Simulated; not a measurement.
# K7RbCl8 (K on 88 % of the Rb sites, one arrangement): spectral function in the small cell's zone, part 2 of 3

Wanted: the spectral function A(k,E) of K7RbCl8 (K on 88 % of the Rb sites, one arrangement) along the parent's path.

DFT, LDA, plane-wave PAW, default files, scalar-relativistic.

So far. Step 3 (Unfolding onto the small cell): The largest force component on a free atom is 0.021 eV/Å, so the atoms are at rest for these settings too.

The structure was built from a prototype and need not be the compound's stable phase.

### Step 4. An end member: RbCl

Eigenvalues along a path through the zone show the dispersion between the points of the mesh.

System of this step: RbCl. The structure is cubic, space group Pm-3m (No. 221). Conventional cell: a = 3.740 Å, b = 3.740 Å, c = 3.740 Å, α = 90.00°, β = 90.00°, γ = 90.00°. Nearest to Rb lie 8 Cl at 3.24 Å. Nearest to Cl lie 8 Rb at 3.24 Å. Farther neighbours and most contacts between anions are not listed.

The pure end member fixes one end of the scale.

Contents of input.yaml:

```yaml
crystal:
  lattice:
    - [3.74, 0.0, 0.0]
    - [0.0, 3.74, 0.0]
    - [0.0, 0.0, 3.74]
  atoms:
    - { symbol: Rb, position: [0.0, 0.0, 0.0] }
    - { symbol: Cl, position: [0.5, 0.5, 0.5] }
kpoints:
  mp_grid: { grid: [8, 8, 8] }
  band_path:
    path:
      - [[0.0, 0.0, 0.0], [0.0, 0.5, 0.0], [0.5, 0.5, 0.0], [0.0, 0.0, 0.0], [0.5, 0.5, 0.5], [0.0, 0.5, 0.0]]
      - [[0.5, 0.5, 0.5], [0.5, 0.5, 0.0]]
    npoints: 11
scf:
  occupations: { method: fermi_dirac, width: 0.02 }
  n_extra_bands: 12
hamiltonian:
  xc: lda
  pseudopotentials: { kind: paw }
output:
  forces: true
  stress: true
  dos:
    projected: true
    de: 0.05
    e_range: [-30, 12]
    nscf_kmesh: { grid: [10, 10, 10] }
  fatbands: true
```

Launch:

```sh
$ dft run input.yaml --threads 8 --pin off --max-ram 12288MiB --backend cpu --events-out ev --progress --plain --runs-dir out
```

It took 0.96 s on 8 threads of AMD EPYC 7B13 (Zen 3), shared host; peak memory 0.39 GiB; 5.2 s of CPU time.

Numbers from this step:

| Item | Value |
| --- | --- |
| free energy | -4218.7454 eV |
| Fermi energy | 6.383 eV |
| pressure | 1.056 GPa |
| gap on the k-mesh | 5.304 eV |
| share of occupied states in no projected shell | 0.0052 of the occupied states in the window |
| gap on the path | 5.304 eV |
| least direct gap on the path | 5.365 eV |
| valence top on path | 0 eV |

The electronic bands at the labelled points (eV, zero at the valence-band maximum; v1 is the highest filled band, c1 the lowest empty one):

```csv
point,v4,v3,v2,v1,c1,c2,c3
Γ,-8.11,-0.06,-0.06,-0.06,5.30,5.75,5.75
0.45 of the way,-8.06,-1.02,-0.16,-0.16,6.22,6.61,7.12
X,-7.98,-1.98,-0.29,-0.29,7.37,8.75,8.96
0.45 of the way,-7.95,-1.52,-0.61,-0.17,7.03,7.85,9.35
M,-7.90,-0.94,-0.94,0.00,5.97,6.84,8.79
0.45 of the way,-7.98,-1.21,-0.65,-0.15,6.91,7.40,8.81
Γ,-8.11,-0.06,-0.06,-0.06,5.30,5.75,5.75
0.45 of the way,-8.16,-0.86,-0.71,-0.71,8.05,8.13,8.13
R,-8.61,-1.67,-1.67,-1.67,10.06,10.06,10.06
0.55 of the way,-8.27,-1.38,-0.95,-0.43,7.85,8.19,8.30
X,-7.98,-1.98,-0.29,-0.29,7.37,8.75,8.96
jump to R,-8.61,-1.67,-1.67,-1.67,10.06,10.06,10.06
0.45 of the way,-8.32,-1.36,-1.36,-1.05,7.89,8.84,9.15
M,-7.90,-0.94,-0.94,0.00,5.97,6.84,8.79
```

Of the projections kept (Rb s, Rb p, Cl s, Cl p, not projected), the largest for each band there; the rest of the weight can lie on other orbitals:

```csv
point,v4,v3,v2,v1,c1,c2,c3
Γ,Rb p 0.98,Cl p 0.97,Cl p 0.97,Cl p 0.97,Rb s 0.77,not projected 1.00,not projected 1.00
X,Rb p 1.00,Cl p 0.82,Cl p 0.98,Cl p 0.98,not projected 1.00,Rb s 0.69,not projected 1.00
M,Rb p 1.00,Cl p 0.94,Cl p 0.94,Cl p 1.00,Rb s 0.62,not projected 1.00,not projected 1.00
Γ,Rb p 0.98,Cl p 0.97,Cl p 0.97,Cl p 0.97,Rb s 0.77,not projected 1.00,not projected 1.00
R,Rb p 1.00,Cl p 0.97,Cl p 0.97,Cl p 0.97,not projected 1.00,not projected 1.00,not projected 1.00
X,Rb p 1.00,Cl p 0.82,Cl p 0.98,Cl p 0.98,not projected 1.00,Rb s 0.69,not projected 1.00
```

The DOS has structure finer than the step of the table below, so its rows give means over 1 eV, whole bins alone (the curve runs from -25.8 to 14.6 eV). Peaks (eV: height): total -24.2: 15.7, -8.7: 8.27, -8.1: 11.2, -0.3: 8.34; Rb 4p -8.7: 7.92, -8.1: 11.1; Cl 3p -1.3: 5.50, -0.3: 8.15; Cl 3s -12.6: 5.89; Rb 5s -24.2: 0.368, -12.6: 0.786, 7.6: 0.680, 10.4: 0.405.

* holds the states left over by the projection beside any projected weight of its own. The DOS by E, zero at the valence-band maximum; means over each step; values in states/eV/cell:

```csv
E (eV),total,Rb 4p,Cl 3p,Cl 3s,Rb 5s,Rb 5p*,Rb 4s
-25,0,0,0,0,0,0,0
-24,2.00,3.4e-4,0.00776,3.5e-4,0.0607,0,1.93
-23,0,0,0,0,0,0,0
-22,0,0,0,0,0,0,0
-21,0,0,0,0,0,0,0
-20,0,0,0,0,0,0,0
-19,0,0,0,0,0,0,0
-18,0,0,0,0,0,0,0
-17,0,0,0,0,0,0,0
-16,0,0,0,0,0,0,0
-15,0,0,0,0,0,0,0
-14,0,0,0,0,0,0,0
-13,0.886,0.0329,8.5e-4,0.762,0.0893,0,0
-12,1.11,0.0235,0.00201,1.05,0.0374,0,0
-11,0,0,0,0,0,0,0
-10,0,0,0,0,0,0,0
-9,1.95,1.86,0.0592,0.0257,0.00396,0.00144,0
-8,4.05,3.94,0.0451,0.0502,0.0143,0.00244,0
-7,0,0,0,0,0,0,0
-6,0,0,0,0,0,0,0
-5,0,0,0,0,0,0,0
-4,0,0,0,0,0,0,0
-3,0,0,0,0,0,0,0
-2,0.346,0,0.304,9.9e-4,0.0317,0.00970,0
-1,3.60,0,3.36,0.00826,0.0911,0.141,0
0,2.05,0,2.00,0.00114,0.00471,0.0452,0
1,0,0,0,0,0,0,0
2,0,0,0,0,0,0,0
3,0,0,0,0,0,0,0
4,0,0,0,0,0,0,0
5,0.00110,0,1.7e-5,2.4e-4,8.3e-4,2.1e-5,0
6,0.321,0,0.00578,0.0145,0.0971,0.204,0
7,1.85,0,0.0459,0.0423,0.442,1.32,0
8,2.05,0,0.0465,0.0298,0.452,1.52,0
9,2.26,0,0.0235,0.00203,0.114,2.12,0
10,2.50,0,0.0366,0.00458,0.133,2.33,0
11,2.40,0,0.0339,0.00396,0.234,2.13,0
12,1.02,0,0.00707,4.1e-4,0.0495,0.959,0
13,1.27,0,0.00187,3.2e-4,0.00364,1.26,0
14,2.31,0,0.00208,3.5e-4,0.0145,2.29,0
```

Maxima picked by a test of local sharpness, so broad peaks and shoulders can be missing; peaks within 0.45 eV of a curve's cut are left out. Valence peaks, by row:

```csv
photon energy (eV),binding energy (eV),height (% of the maximum within 13 eV),main shell,its share (%)
21.2,1.18,86.23,Cl 3p,99.9
21.2,0.3297,100,Cl 3p,99.95
40.8,12.48,14.46,Cl 3s,86.72
40.8,8.33,100,Rb 4p,98.6
40.8,1.18,29.42,Cl 3p,98.18
40.8,0.3297,33.84,Cl 3p,99.03
900,24.18,21.63,Rb 4s,99.16
900,12.48,28.28,Cl 3s,92.8
900,8.33,100,Rb 4p,97.64
900,1.18,35.34,Cl 3p,97.8
900,0.3297,40.53,Cl 3p,98.93
1487,24.18,24.21,Rb 4s,99.3
1487,12.48,27.2,Cl 3s,92.46
1487,8.33,100,Rb 4p,97.96
1487,1.18,23.55,Cl 3p,96.65
1487,0.3297,26.84,Cl 3p,98.38
5950,24.18,47.54,Rb 4s,99.59
5950,12.48,30.36,Cl 3s,92.61
5950,8.33,100,Rb 4p,98.05
5950,1.18,9.098,Cl 3p,89
5950,0.3297,9.886,Cl 3p,95.03
```

The spectra weight each projected shell by its atomic cross section (Dirac–Hartree–Slater) and angular factor, for unpolarised light with the analyser at 45° from the beam. Broadening, on top of any smearing of the DOS itself: a Gaussian of 0.3 eV and a Lorentzian of 0.2 eV plus 0.05 times the binding energy (full widths), Fermi edge at 77 K. Curves are cut 10 eV under the photon energy, above any shell that the free atom's threshold puts out of reach, or at the lower edge of the window: 7.1 eV at 21.2 eV, 25.8 eV at 40.8 eV, 25.8 eV at 900 eV, 25.8 eV at 1486.7 eV and 25.8 eV at 5950 eV. Dipole terms alone, which is rough above 3 keV; no background, satellites or final-state effects.

How the area divides among the shells (%):

```csv
shell,21.2 eV,40.8 eV,900 eV,1486.7 eV,5950 eV
Rb 4s,0.0,2.0,15.4,18.3,32.8
Rb 4p,0.0,65.5,49.2,52.4,47.7
Cl 3s,0.0,8.7,13.8,14.0,14.3
Cl 3p,99.9,23.7,21.4,15.0,4.9
```

At this level the gap is 5.30 eV on the path.

### Step 5. Before relaxation

System of this step: K7RbCl8. The structure is cubic, space group Pm-3m (No. 221). The conventional cell has a = 7.295 Å, b = 7.295 Å, c = 7.295 Å, α = 90.00°, β = 90.00°, γ = 90.00°. Nearest to K lie 8 Cl at 3.16 Å. Nearest to Rb lie 8 Cl at 3.16 Å. Nearest to Cl lie 7 K at 3.16 Å and 1 Rb at 3.16 Å. It derives from RbCl. How the cell was made: substitutional alloy; site: Rb; solute: K; fraction 0.875; sites picked by the rule 'random', which a small cell need not show; lattice typed at the start. Farther neighbours and most contacts between anions are not listed.

The unrelaxed cell shows how much of the result comes from relaxation.

Contents of input.yaml:

```yaml
crystal:
  lattice:
    - [7.2945, 0.0, 0.0]
    - [0.0, 7.2945, 0.0]
    - [0.0, 0.0, 7.2945]
  atoms:
    - { symbol: K, position: [0.0, 0.0, 0.0] }
    - { symbol: K, position: [0.0, 0.0, 0.5] }
    - { symbol: K, position: [0.0, 0.5, 0.0] }
    - { symbol: K, position: [0.0, 0.5, 0.5] }
    - { symbol: Rb, position: [0.5, 0.0, 0.0] }
    - { symbol: K, position: [0.5, 0.0, 0.5] }
    - { symbol: K, position: [0.5, 0.5, 0.0] }
    - { symbol: K, position: [0.5, 0.5, 0.5] }
    - { symbol: Cl, position: [0.25, 0.25, 0.25] }
    - { symbol: Cl, position: [0.25, 0.25, 0.75] }
    - { symbol: Cl, position: [0.25, 0.75, 0.25] }
    - { symbol: Cl, position: [0.25, 0.75, 0.75] }
    - { symbol: Cl, position: [0.75, 0.25, 0.25] }
    - { symbol: Cl, position: [0.75, 0.25, 0.75] }
    - { symbol: Cl, position: [0.75, 0.75, 0.25] }
    - { symbol: Cl, position: [0.75, 0.75, 0.75] }
kpoints:
  mp_grid: { grid: [4, 4, 4] }
scf:
  occupations: { method: fermi_dirac, width: 0.02 }
  n_extra_bands: 20
hamiltonian:
  xc: lda
  pseudopotentials: { kind: paw }
output:
  forces: true
  stress: true
  efg: { contact_densities: true }
  dos:
    projected: true
    de: 0.05
    e_range: [-30, 12]
    method: { smearing: { sigma: 0.1, scheme: gaussian } }
  eigenstates:
    kpoints:
      - [0.0, 0.0, 0.0]
      - [0.0, 0.16666667, 0.0]
      - [0.0, 0.33333333, 0.0]
      - [0.0, 0.5, 0.0]
      - [0.0, -0.33333333, 0.0]
      - [0.0, -0.16666667, 0.0]
      # [... 31 more points ...]
      - [0.0, 0.0, 0.33333333]
      - [0.0, 0.0, 0.16666667]
    e_range: [-12.0, 8.0]
    unfold: { supercell_matrix: [[2, 0, 0], [0, 2, 0], [0, 0, 2]] }
```

Elapsed: 11 s, on 8 threads; peak memory 1.9 GiB; 80 s of CPU time.

This step gave:

| Quantity | Value |
| --- | --- |
| free energy | -22028.3020 eV |
| Fermi energy | 5.949 eV |
| pressure | 0.2659 GPa |
| gap on the k-mesh | 5.132 eV |

A(k,E), total over k along the path and E. Zero: valence-band maximum.

Values in eV⁻¹, 12 rows by 16 columns, each cell a mean:
```
0.4 1.3 0.7 1.0 0.7 1.3 1.0 0.6 1.1 0.1 0.0 0.2 0.3 0.4 0.3 0.7
1.8 0.1 0.0 0.2 0.6 0.1 1.0 1.5 0.0 0.0 0.0 0.0 0.0 0.0 0.0 0.5
0.1 0.0 0.0 0.0 0.0 0.0 0.0 0.1 0.0 0.0 0.0 0.0 0.0 0.0 0.0 0.0
0.0 0.0 0.0 0.0 0.0 0.0 0.0 0.0 0.0 0.0 0.0 0.0 0.0 0.0 0.0 0.0
0.0 0.0 0.0 0.0 0.0 0.0 0.0 0.0 0.0 0.0 0.0 0.0 0.0 0.0 0.0 0.0
2.0 1.3 1.2 0.8 0.7 0.8 1.7 2.0 0.8 0.1 0.0 0.1 1.0 0.7 0.1 0.7
0.2 0.6 0.3 1.1 1.3 1.3 0.4 0.1 1.3 2.1 1.9 1.9 0.9 1.0 1.8 1.4
0.0 0.1 0.4 0.1 0.0 0.0 0.0 0.0 0.0 0.1 0.1 0.1 0.2 0.3 0.1 0.0
0.0 0.0 0.0 0.0 0.0 0.0 0.0 0.0 0.0 0.0 0.0 0.0 0.0 0.0 0.0 0.0
0.0 0.0 0.0 0.0 0.0 0.0 0.0 0.0 0.0 0.0 0.0 0.0 0.0 0.0 0.0 0.0
0.0 0.0 0.0 0.0 0.0 0.0 0.0 0.0 0.0 0.0 0.0 0.0 0.0 0.0 0.0 0.0
0.3 0.3 0.3 0.3 0.2 0.3 0.3 0.3 0.2 0.2 0.2 0.2 0.3 0.3 0.2 0.2
```
Columns: k along the path (Å⁻¹) from 0 to 6.51 (not evenly spaced); rows upwards: E (eV) from -9.12 to 7.61.

Peaks of A(k,E) at the labelled points: for each region the eleven nearest the zero at most, each over 6 % of that point's highest, and the highest may be left out; weight and spread sum the levels within three half widths or 0.3 eV, so near peaks share levels. Peaks of the spectral function:

```csv
point,weight on,E (eV),A (1/eV),weight near the peak,rms spread of levels (eV)
Γ,total,-8.26,1.58,0.401,0
Γ,total,-0.22,11.84,2.988,0.001
Γ,total,5.14,3.955,0.981,0
Γ,total,6,7.528,2.002,0.048
X,total,-8.26,1.637,0.415,0
X,total,-2.3,3.615,0.999,0.027
X,total,-0.32,7.825,2.001,0.009
X,total,7.62,3.812,0.991,0.018
M,total,-8.26,1.364,0.345,0
M,total,-1.46,5.07,1.989,0.067
M,total,-1.36,5.053,1.989,0.067
M,total,0,3.953,1.003,0.014
M,total,5.8,2.63,0.991,0.105
M,total,6.02,1.795,0.991,0.105
M,total,7.12,3.988,0.996,0
R,total,-8.26,1.258,0.319,0
R,total,-1.8,11.92,2.999,0
```

Edge weights, by row:

```csv
state (among the solved points),E (eV),k1,k2,k3,weight
valence top,0,0,0.5,0.5,0.333
valence top,0,0.5,0.5,0,0.333
valence top,0,0.5,0,0.5,0.333
conduction bottom,5.132,0,0,0,0.981
```

The DOS has structure finer than the step of the table below, so its rows give means over 1 eV, whole bins alone (the curve runs from -27.4 to 7.90 eV). Peaks (eV: height): total -12.9: 32.7, -11.1: 91.2, -1.5: 36.0, -0.5: 41.2; Cl 3p -1.5: 34.0, -1.0: 31.2, -0.5: 40.1; K 3p -11.1: 86.7; Cl 3s -12.9: 24.7, -11.0: 5.09; Rb 4p -8.3: 28.0.

* holds the states left over by the projection beside any projected weight of its own, shared among the starred shells. The DOS by E, zero at the valence-band maximum; means over each step; 7 of 11 lines; values in states/eV/cell:

```csv
E (eV),total,Cl 3p,K 3p,Cl 3s,Rb 4p,K 4s,K 4p*
-25,0,0,0,0,0,0,0
-24,2.00,0.0103,2.0e-4,6.1e-4,0,0.0582,0
-23,0,0,0,0,0,0,0
-22,0,0,0,0,0,0,0
-21,0,0,0,0,0,0,0
-20,0,0,0,0,0,0,0
-19,0,0,0,0,0,0,0
-18,0,0,0,0,0,0,0
-17,0,0,0,0,0,0,0
-16,0,0,0,0,0,0,0
-15,0,0,0,0,0,0,0
-14,0,0,0,0,0,0,0
-13,13.3,0.0382,1.53,10.6,0.0617,0.883,0
-12,3.04,0.0155,0.432,2.57,0.00490,0.0107,1.2e-4
-11,41.7,0.303,39.5,1.78,0.0301,0.0253,0.0133
-10,0,0,0,0,0,0,0
-9,0.0247,5.9e-4,0,3.9e-4,0.0235,9.9e-5,1.2e-4
-8,5.98,0.139,0,0.0930,5.69,0.0171,0.0382
-7,0,0,0,0,0,0,0
-6,0,0,0,0,0,0,0
-5,0,0,0,0,0,0,0
-4,0,0,0,0,0,0,0
-3,9.1e-4,7.5e-4,0,0,0,1.5e-4,0
-2,12.4,11.4,0,0.0285,0,0.584,0.267
-1,22.6,21.5,0,0.0728,0,0.330,0.471
0,13.0,12.8,0,0.00875,0,0.0219,0.160
1,0,0,0,0,0,0,0
2,0,0,0,0,0,0,0
3,0,0,0,0,0,0,0
4,0,0,0,0,0,0,0
5,0.0821,0.00184,0,0.0177,0,0.0538,0.00228
6,3.03,0.0768,0,0.159,0,1.13,1.37
7,14.2,0.386,0,0.342,0,3.39,8.55
```

This run's widths, added to any smearing of the DOS itself: Gaussian 0.6 eV, Lorentzian 0.05 eV plus 0.05 an eV of depth. Intensity against binding energy, zero at the valence-band maximum; values in % of the maximum within 13 eV:

```csv
binding energy (eV),21.2 eV,40.8 eV,1253.6 eV,1486.7 eV,8047.8 eV
-1,0.920,0.470,0.507,0.507,0.335
0,45.0,13.8,16.0,15.4,5.12
1,87.7,27.1,31.5,30.4,10.7
2,41.5,13.4,15.3,14.8,5.77
3,1.43,0.908,0.916,0.925,0.662
4,0.442,0.769,0.688,0.717,0.679
5,0.226,1.01,0.830,0.878,0.902
6,0.138,1.68,1.25,1.33,1.42
7,0.0933,4.32,2.73,2.98,3.37
8,-,43.0,22.3,25.1,31.1
9,-,15.7,9.71,10.6,11.6
10,-,14.9,14.1,14.3,9.88
11,-,95.3,95.3,95.3,52.5
12,-,40.2,40.9,43.2,49.9
13,-,43.2,44.6,49.7,85.0
14,-,7.40,7.63,8.37,13.0
15,-,2.63,2.74,2.97,4.28
16,-,1.42,1.53,1.65,2.36
17,-,0.909,1.04,1.13,1.68
18,-,0.641,0.811,0.884,1.44
19,-,0.483,0.711,0.783,1.44
20,-,0.386,0.706,0.789,1.67
21,-,0.333,0.818,0.930,2.29
22,-,0.333,1.19,1.37,3.95
23,-,0.509,2.61,3.09,10.3
24,-,1.15,6.95,8.29,29.9
25,-,0.537,4.30,5.06,15.7
26,-,0.238,5.58,6.44,15.2
27,-,-,15.8,18.2,39.8
```

Spectra as before, but with a recipe of its own (widths, and in some runs the light), which changes peak heights and what is resolved: Gaussian 0.6 eV, Lorentzian 0.05 eV plus 0.05 times the binding energy, linear light, analyser at 30°, Fermi edge at 300 K; some photon energies differ too.

Levels are drawn here with a half width of 0.08 eV, so heights of A(k,E) don't compare between steps with other widths.

Side by side:

```csv
quantity,this run,base run,difference
gap on the k-mesh (eV),5.1320,5.1279,0.00417
```

(Part 2 of 3 ends here.)

[Logs are printed without paths, hosts, clocks, repeated set-up lines and the standing remarks that a program may print on its own settings, such as how far it seeks lower states.]

[Hosts, paths, dates, database ids (printed as entryN), source tags and the programs' standing remarks are cut or masked in the printed files.]

[Maps of the electrostatic potential energy from the program leave out the sawtooth potential of an applied field or a dipole correction, so their vacuum need not be flat; work functions include it.]
